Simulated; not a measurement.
# Charge state +1 of Sn_Sr in SrO (Fm-3m), part 2 of 2

Wanted: the geometry of Sn_Sr at charge +1 in SrO (Fm-3m), and the states that it brings. We take a cell of 54 host atoms with 1 Sr taken out and 1 Sn put in.

Plane-wave PAW DFT, r2SCAN; relaxation and single points of a defect supercell at fixed charge in a uniform background.

So far: Starting point; Geometry, r2SCAN.

## 3. Single point on the relaxed structure

Level of this step: plane-wave PAW DFT, r2SCAN; single point of a charged defect supercell on the structure relaxed with r2SCAN; PAW set soft_1.

Defect states can disperse in a cell of this size, so the energy is taken again at a 2×2×2 shifted mesh, on the relaxed structure. This run also reports how far each state near the gap is spread, and the spin density at the nuclei.

The sampling is now a 2×2×2 shifted mesh.

Input file qp1_M1.point/input.yaml:

```yaml
crystal:
  checkpoint: "../qp1_M1.relax.run"
  host: checkpoint
total_charge: 1
basis:
  ecutwfc: 500
  xc_grid: 2
hamiltonian:
  xc: r2scan
  pseudopotentials: { kind: paw, paw: { folder: soft_1 } }
kpoints:
  mp_grid: { grid: [2, 2, 2], shift: [0.5, 0.5, 0.5] }
magnetization:
  spin_polarized: true
  initial_magnetization: 1
  spin_locking: { lock_magnetization: hard }
scf:
  occupations: { method: fermi_dirac, width: 0.01 }
  max_iter: 100
output:
  forces: true
  eigenvalues: true
  charged_corrections:
    epsilon: 3.86
    static_epsilon: 21.43
    defect_position: [0.5, 0.5, 0.5]
  eigenstates: { localisation: true }
  populations: true
  efg: {}
  band_densities: [{ bands: [v1, v1] }, { bands: [c1, c1] }]
  write_density: true
  write_potential: true
  volumetric_format: npy
checkpoint:
  read: "../qp1_M1.relax.run"
  write: "../qp1_M1.point.run"
  compress: false
  write_wavefunctions: false
  write_every: 100000
```

Launch:

```bash
$ dft run input.yaml --threads 4 --pin off --max-ram 15073MiB --backend cpu --events-out ev --progress --plain --runs-dir out
```

Numbers of over 12 decimals in the logs are rounded to 6 here.

The program printed:

```text
[...]
crystal.checkpoint: the structure is that of <dir>, a `relax` run, at its step 9: its result, under r2scan at a charge of 1 e; 54 atoms read, 0 with a starting moment; crystal.structure_sha256 for this input is
Sr, Sn: output.efg is read without spin–orbit coupling, which moves field gradients at and beside such atoms by some per cent and up to a factor of two; PAW files take it under magnetization.noncollinear and magnetization.spin_orbit
[...]
Crystal: 54 atoms, lattice volume = 927.516 Å³
Basis set: ecut = 500 eV, 23505 PW (Γ), exchange–correlation on 160×160×160 points (8 copies of the dense FFT grid, shifted against one another)
Bands: 272, of which v1, the nominal top of the filled ones, is band 218 counted from 1 (217 counted from 0)
Symmetry: 1 space group operations
[...]
k-points: 4 of 8 (time reversal used)
[...]
Stability of the state it starts from, as read at its close in the collinear treatment: not read, because the mixer in use, unlike msr1, does not test its closes by its own steps (another_mixer); its run was given moments
Starting moments: Σ|m| = 1 μB on 54 of 54 sites; this step starts from the density that it was given
[...]
SCF iter   1: F=—  HF=-113919.673514 eV  |F-HF|=—  |Δ(HF+E_count)|=         —  Δρ=3.04e-4 (↑2.48e-4 ↓3.04e-4)  dr2=2.49e-3  dr2_τ=3.45e-5  dr2_m=9.84e-5  M=1.000 μB ∫|m|=1.183 μB  β_m=1.20  ethr=2.73e-7  ⟨swp⟩=12.8  Hψ=21333  notcnv=0  defer=34
eigensolver tolerance schedule calibrated: the retry pair's looser diagonalisation under-reported the residual by θ = 0.52 (0.13/decade); [...]
[...]
SCF iter   2: F=—  HF=-113919.673110 eV  |F-HF|=—  |Δ(HF+E_count)|=   4.04e-4  Δρ=1.16e-4 (↑1.11e-4 ↓1.16e-4)  dr2=3.88e-4  dr2_τ=8.71e-6  dr2_m=1.19e-6  M=1.000 μB ∫|m|=1.185 μB  β_m=1.20  ethr=2.73e-7  ⟨swp⟩=2.0  Hψ=3904  notcnv=0  defer=19  κ⁻¹=1.0e0(r=1)
[...]
SCF iter   8: F=-113919.674824 eV  HF=-113919.674824 eV  |F-HF|=6.72e-9  |Δ(HF+E_count)|=   4.07e-9  Δρ=8.06e-7 (↑8.06e-7 ↓8.03e-7)  dr2=1.69e-8  dr2_τ=2.02e-10  dr2_m=3.71e-10  M=1.000 μB ∫|m|=1.187 μB  ethr=7.72e-12  ⟨swp⟩=9.0  Hψ=13226  notcnv=0
SCF 1 converged in 8 iterations: F = -113919.674824 eV  dr2 = 1.69e-8
[...]
this state was not tested for a lower state beside it, because the mixer in use, unlike msr1, does not test its closes by its own steps (another_mixer; see scf.mixing.algorithm and scf.lower_state_search)
SCF converged after 8 iterations
Magnetization: 1.0000 μB (218.0000 up, 217.0000 down)
Absolute magnetization: 1.1824 μB (∫|ρ↑−ρ↓|, with the PAW one-centre terms)
[...]
Per-site moments (μB) at R_I (Å): [(-1.243258321537039e-5, 1.063420), (0.00763494, 1.036600), (-2.3822936165782942e-5, 1.063674), [... 51 left out ...]
Free energy (F): -113919.674824 eV
[...]
Internal energy: -113919.674824 eV  (E = F + TS)
E sigma→0 (E₀):  -113919.674824 eV
Fermi energy:    9.363088 (↑ 10.326249, ↓ 8.602445) eV
[...]
--- Forces (eV/Å), atoms counted from 1 ---
  atom   1  Sr     0.00112601     0.00086413     0.00138557
  atom   2  O     -0.00520877    -0.00388601    -0.00531116
  [... 24 atoms left out ...]
  atom  27  Sn     0.00666879     0.00396192     0.00571527
  [... 1 atom left out ...]
  atom  29  Sr    -0.00012643     0.00004618    -0.00197132
  atom  30  O     -0.00734969    -0.00821877    -0.03090563
  [... 2 atoms left out ...]
  atom  33  Sr    -0.00004275    -0.00193592     0.00061585
  atom  34  O     -0.00790139    -0.03225931    -0.00743001
  [... 1 atom left out ...]
  atom  36  O      0.01962233    -0.00236330    -0.00212034
  [... 8 atoms left out ...]
  atom  45  Sr    -0.00199680    -0.00076196    -0.00062404
  atom  46  O     -0.03126632    -0.00822329    -0.00657665
  [... 1 atom left out ...]
  atom  48  O     -0.00120299     0.02398447    -0.00216673
  [... 3 atoms left out ...]
  atom  52  O     -0.00112339    -0.00229314     0.02059922
  [... 2 atoms left out ...]
  max |Σ_I F_I| component: 3.40e-3 eV/Å
--- PAW observables at the nuclei: V_zz in 10²¹ V/m², potentials from the cell's mean, atoms counted from 1 ---
  [... 52 lines on atoms farther from the defect left out ...]
  atom  27  Sn V_zz =    -5.922637   η = 0.0080   by run symmetry: allowed
            electrostatic potential = -8172.655137 V   contact ρ = 1310908.630606 e/Å³   contact ρ_s (e/Å³): all electrons +65.291333, valence +63.930230
  [... 2 lines on atoms farther from the defect left out ...]
  atom  29  Sr V_zz =    -1.373969   η = 0.5194   by run symmetry: allowed
[...]
atom  30  O  V_zz =    +7.329938   η = 0.0048   by run symmetry: allowed
[...]
atom  33  Sr V_zz =    -1.373700   η = 0.5592   by run symmetry: allowed
[...]
atom  34  O  V_zz =    +7.330952   η = 0.0046   by run symmetry: allowed
[...]
atom  36  O  V_zz =    +3.809673   η = 0.0035   by run symmetry: allowed
[...]
atom  45  Sr V_zz =    -1.362328   η = 0.5120   by run symmetry: allowed
[...]
atom  46  O  V_zz =    +7.329993   η = 0.0047   by run symmetry: allowed
[...]
atom  48  O  V_zz =    +3.881987   η = 0.0036   by run symmetry: allowed
[...]
atom  52  O  V_zz =    +3.825767   η = 0.0036   by run symmetry: allowed
[...]
--- Charged-cell corrections in eV (Makov–Payne, q = +1.000 e, ε = 3.860 of the electrons, 21.430 with the ions) ---
[...]
E_corr1          = +0.552417  (monopole, q²α_M/2εL)
  F Makov-Payne    = n/a  (the rows are of the electrons' constant alone; dft place-levels tells what screens the charge)
[...]
--- Band table (eV; the first three rows and the last of 8) ---
[...]
[... further k-points left out ...]
--- Löwdin populations: 54 sites ---
  site symbol       q [e]    m [muB]
     0     Sr      8.3328     0.0000
     1      O      7.3670     0.0077
  [... 24 atoms left out ...]
    26     Sn     13.0090     0.3550
  [... 1 atom left out ...]
    28     Sr      8.3290     0.0006
    29      O      7.1566     0.0759
  [... 2 atoms left out ...]
    32     Sr      8.3290     0.0006
    33      O      7.1567     0.0766
  [... 1 atom left out ...]
    35      O      7.2686     0.1192
  [... 8 atoms left out ...]
    44     Sr      8.3290     0.0006
    45      O      7.1565     0.0757
  [... 1 atom left out ...]
    47      O      7.2669     0.1205
  [... 3 atoms left out ...]
    51      O      7.2683     0.1195
  [... 2 atoms left out ...]
  spilling = 0.017020 (of n_electrons = 435.000000)
--- Band densities, each state counted as filled ---
  window                                       electrons  max residual (eV)  cut levels
  bands: [v1, v1]                    1.000000 + 1.000000             1.8e-4           0
  bands: [c1, c1]                    1.000000 + 1.000000             3.0e-4           2
```

The job ended after 5.6 min (4 threads of Arm Neoverse V1, shared host; peak memory 6.5 GiB).

Under r2SCAN at a 2×2×2 shifted mesh the largest force component on this structure is 0.03 eV/Å.

From eigenstates.tsv, first k-point; energies on the run's zero. The participation number counts the atoms that a state is spread over, of 54; bands count from 0.

| spin | band | energy (eV) | occupation | participation | largest share on | share |
| --- | --- | --- | --- | --- | --- | --- |
| down | 211 | 7.389 | 1.00 | 16.3 | O54 | 0.13 |
| down | 212 | 7.393 | 1.00 | 18.0 | O28 | 0.12 |
| down | 213 | 7.393 | 1.00 | 18.0 | O42 | 0.12 |
| down | 214 | 7.401 | 1.00 | 18.7 | O10 | 0.08 |
| down | 215 | 7.483 | 1.00 | 19.1 | O54 | 0.10 |
| down | 216 | 7.483 | 1.00 | 19.1 | O54 | 0.10 |
| down | 217 | 9.714 | 0.00 | 6.8 | Sn27 | 0.31 |
| down | 218 | 11.889 | 0.00 | 47.5 | Sr13 | 0.03 |
| down | 219 | 11.889 | 0.00 | 47.5 | Sr37 | 0.03 |
| down | 220 | 11.914 | 0.00 | 47.8 | Sr53 | 0.03 |
| down | 221 | 12.348 | 0.00 | 47.3 | Sr5 | 0.03 |
| up | 212 | 7.387 | 1.00 | 16.9 | O28 | 0.13 |
| up | 213 | 7.387 | 1.00 | 16.9 | O28 | 0.13 |
| up | 214 | 7.394 | 1.00 | 17.7 | O10 | 0.08 |
| up | 215 | 7.477 | 1.00 | 18.2 | O54 | 0.10 |
| up | 216 | 7.477 | 1.00 | 18.2 | O54 | 0.10 |
| up | 217 | 8.958 | 1.00 | 6.7 | Sn27 | 0.30 |
| up | 218 | 11.886 | 0.00 | 47.5 | Sr13 | 0.03 |
| up | 219 | 11.886 | 0.00 | 47.5 | Sr37 | 0.03 |
| up | 220 | 11.909 | 0.00 | 47.9 | Sr53 | 0.03 |
| up | 221 | 12.336 | 0.00 | 48.0 | Sr5 | 0.03 |
| up | 222 | 12.380 | 0.00 | 45.2 | Sr13 | 0.04 |

Under r2SCAN at the first k-point of a 2×2×2 shifted mesh, the highest filled state is spin up, spread over 7 of 54 atoms, and the lowest empty one, 0.76 eV above it, is spin down, spread over 7 of 54 atoms.

Löwdin populations of the atoms near the centre, and their excess over far atoms of the same element, which can also hold differences between inequivalent host sites (the log counts sites from 0):

| atom | distance from the centre (Å) | electrons | excess |
| --- | --- | --- | --- |
| Sn27 | 0.22 | 13.009 | - |
| O30 | 2.27 | 7.157 | -0.214 |
| O34 | 2.27 | 7.157 | -0.214 |
| O46 | 2.27 | 7.156 | -0.214 |
| O48 | 2.66 | 7.267 | -0.104 |
| O36 | 2.66 | 7.269 | -0.102 |
| O52 | 2.67 | 7.268 | -0.102 |
| Sr29 | 3.58 | 8.329 | 0.000 |

The largest moments in the atoms' spheres: O48 0.12, Sn27 0.12, O52 0.12, O36 0.12, O34 0.07, O30 0.07 μB.

Contact couplings A = (2/3) μ0 ge μB gN μN ρs / (2S h), for each element's most abundant magnetic isotope:

| atom | isotope | distance from the centre (Å) | contact spin density (e/Å³) | A (MHz) |
| --- | --- | --- | --- | --- |
| Sn27 | 119Sn | 0.22 | 65.3 | -16217.0 |
| O48 | 17O | 2.66 | 0.586 | -52.7 |
| O52 | 17O | 2.67 | 0.580 | -52.1 |
| O36 | 17O | 2.66 | 0.579 | -52.0 |
| O34 | 17O | 2.27 | 0.468 | -42.0 |
| O30 | 17O | 2.27 | 0.463 | -41.6 |
| O46 | 17O | 2.27 | 0.462 | -41.5 |
| Sr41 | 87Sr | 5.17 | 0.241 | -6.9 |
| Sr49 | 87Sr | 5.18 | 0.241 | -6.9 |
| Sr17 | 87Sr | 5.17 | 0.240 | -6.9 |

Spin density in the ac plane at fractional y = 0.500, through the centre, with atoms of Sr and Sn within 0.45 Å of it.

Values in units of 1e-2 e/Å³, 13 rows by 16 columns, each cell a mean:
```
 0.0  0.0  0.0  0.0  0.0  0.0  0.0  0.0  0.0  0.0  0.0  0.0  0.0  0.0  0.0  0.0
 0.0  0.0  0.0  0.0  0.0  0.0  0.0  0.0  0.0  0.0  0.0  0.0  0.0  0.0  0.0  0.0
 0.0  0.0  0.0  0.0  0.0  0.0  0.0  0.0  0.0  0.0  0.0  0.0  0.0  0.0  0.0  0.0
 0.0  0.0  0.0  0.0  0.0 -0.1 -0.1 -0.1  0.0  0.0  0.0  0.0  0.0  0.0  0.0  0.0
 0.0  0.0  0.0  0.0 -0.1  0.0  1.2  2.1  0.8  0.0 -0.1  0.0  0.0  0.0  0.0  0.0
 0.0  0.0  0.0  0.0 -0.1  0.0  2.7  6.0  7.4  2.4  0.0  0.0  0.0  0.0  0.0  0.0
 0.0  0.0  0.0  0.1  0.0 -0.1  0.4 -1.7  1.6  7.4  1.3  0.0  0.0  0.0 -0.1  0.0
 0.0  0.0  0.0  0.0  0.0  0.0 -0.1 -0.1  1.1  4.4  1.5 -0.1 -0.1  0.0  0.0  0.0
 0.0  0.0  0.0  0.0  0.0  0.0  0.0 -0.1  0.0  0.2  0.1 -0.1 -0.1  0.0  0.0  0.0
 0.0  0.0  0.0  0.0  0.0  0.0  0.0  0.0  0.0 -0.1 -0.1  0.0  0.0  0.0  0.0  0.0
 0.0  0.0  0.0  0.0  0.0  0.0  0.0  0.0  0.1  0.0  0.0  0.0  0.0  0.0  0.0  0.0
 0.0  0.0  0.0  0.0  0.0  0.0  0.0  0.0  0.0  0.0  0.0  0.0  0.0  0.0  0.0  0.0
 0.0  0.0  0.0  0.0  0.0  0.0  0.0  0.0  0.0  0.0  0.0  0.0  0.0  0.0  0.0  0.0
```
Columns run along a (10.9 Å), rows up along c (10.9 Å). Atoms in or near the plane, at fractional coordinates: Sr at (0.17, 0.17), Sr at (0.16, 0.50), Sr at (0.17, 0.83), Sr at (0.50, 0.16), Sn at (0.49, 0.49), Sr at (0.50, 0.83), Sr at (0.83, 0.17), Sr at (0.83, 0.50), Sr at (0.83, 0.83).

Valence density in the ac plane at fractional y = 0.500, through the centre, with atoms of Sr and Sn within 0.45 Å of it. It is the smooth field of the valence electrons, not physical close to the nuclei.

Ten steps, logarithmic in the rise over the least value, from '0' (0.05 × 1e0 e/Å³) to '9' (9.75 × 1e0 e/Å³), each cell a mean:
```
0011100000000110000000011100000
0134432000012443200000244431000
0246665300013666531000356664200
0146666530003676663000256666410
0025667641001466665200035667630
0002456541000145665200013566531
0000123321000002343100000123320
0000000000000000000000000000000
0011100000001110000000011000000
0234431001112332100000244421000
0256665200124677421000356664100
0146666520014799852000257666410
0025667641012589973100136667530
0002466541011257864200013566530
0000123320001112332100000133310
0000000000000001111100000000000
0011100000000110001100011100000
0134432000012443200000244431000
0246665300013666531000356664200
0146666520003676663000256666520
0025667641001466665200035667630
0002466541000145665200002466531
0000123321000012343100000123320
0000000000000000000000000000000
```
Columns run along a (10.9 Å), rows up along c (10.9 Å). Atoms in or near the plane, at fractional coordinates: Sr at (0.17, 0.17), Sr at (0.16, 0.50), Sr at (0.17, 0.83), Sr at (0.50, 0.16), Sn at (0.49, 0.49), Sr at (0.50, 0.83), Sr at (0.83, 0.17), Sr at (0.83, 0.50), Sr at (0.83, 0.83).

Electrostatic potential energy in the ac plane at fractional y = 0.500, through the centre, with atoms of Sr and Sn within 0.45 Å of it. With pseudopotentials it is smooth inside the atoms' cores, unlike the true potential.

Ten even steps from '0' (-143 eV) to '9' (12 eV), each cell a mean:
```
9999999999999999999999999999999
9998899999999989999999998899999
9986347999999745799999985368999
9985002799999610169999983004899
9998411589999851038999997202799
9999876789999987568999999866899
9999999999999999999999999999999
9999999999999999999999999999999
9999999999999999999999999999999
9998899999999889999999998899999
9985358999998788899999974368999
9984003899998899889999972005899
9997301699999899988999996203799
9999866799999988878999999866899
9999999999999999889999999999999
9999999999999999999999999999999
9999999999999999999999999999999
9998899999999989999999998899999
9986347999999744799999984358999
9985002799999610169999983004899
9998401589999851038999997202799
9999876799999987568999999866899
9999999999999999999999999999999
9999999999999999999999999999999
```
Columns run along a (10.9 Å; values clipped at the 3rd and 97th percentile), rows up along c (10.9 Å). Atoms in or near the plane, at fractional coordinates: Sr at (0.17, 0.17), Sr at (0.16, 0.50), Sr at (0.17, 0.83), Sr at (0.50, 0.16), Sn at (0.49, 0.49), Sr at (0.50, 0.83), Sr at (0.83, 0.17), Sr at (0.83, 0.50), Sr at (0.83, 0.83).

From the caveats of place-levels on the r2SCAN run of this state at a 2×2×2 shifted mesh, each cut to its opening words:

- charge +1 (1 μB): its alignment with the host at atomic sites is doubtful: the cell is too small to show whether the defect's potential has decayed: take a larger one
- charge +1 (1 μB): flagged: stability check not made

## 4. What came out

- charge: +1
- total moment: 1.00 μB, locked in the input
- energy gained in the first finished relaxation of this state as set up: 0.89 eV, from the randomly displaced start
- largest displacement from the ideal sites: 0.32 Å
- neighbours of Sn27: O 2.15, O 2.15, O 2.15, O 2.79, O 2.79, O 2.80 Å
- move of Sn27 off its site: 0.22 Å
- highest filled state at the first k-point: spin up, spread over 7 of 54 atoms
- lowest empty state at the first k-point: 0.76 eV above it, spin down, spread over 7 of 54 atoms
- largest moment in an atom's sphere: 0.12 μB on O48; 3 others come within a tenth of that
- largest contact hyperfine coupling: -16217 MHz (119Sn, Sn27)

In words: At charge +1 the cell relaxes by 0.89 eV from its start (a figure that depends in part on that start) in its first finished relaxation; after the last one (r2SCAN) atoms stand up to 0.32 Å from the ideal sites; at the first k-point the highest filled state is spread over 7 of 54 atoms and the lowest empty one lies 0.76 eV above it. place-levels (r2SCAN) holds charge +1 at 1 μB, and puts (+2/+1) at 2.46 eV (no change of the lowest state) and (+1/0) at 1.58 eV (no change of the lowest state) above the valence top, with a gap of 3.80 eV. The energy fell by 0.893 eV from the randomly displaced start; against the sites as typed, O34 ends farthest off, by 0.32 Å, once the mean shift is taken out. Against a neutral run at the same places, place-levels reads the difference in charge as narrow (1.47 Å where it is widest against the cell, wide from 1.55 Å); the carrier so read can be that of either run. Keep in mind: r2SCAN makes the gap too small and tends to spread out bound carriers; spin–orbit coupling, which can matter with heavy atoms, is left out.

[Logs are printed without paths, hosts, clocks, repeated set-up lines and the standing remarks that a program may print on its own settings, such as how far it seeks lower states.]

[Hosts, paths, dates, database ids (printed as entryN), source tags and the programs' standing remarks are cut or masked in the printed files.]

[A defect's name tells the site on which it was built; relaxed atoms can leave that site.]

[For some hosts the program warned that the k-mesh of the response run may be too coarse for force constants and the static dielectric constant; such warnings are not shown here.]
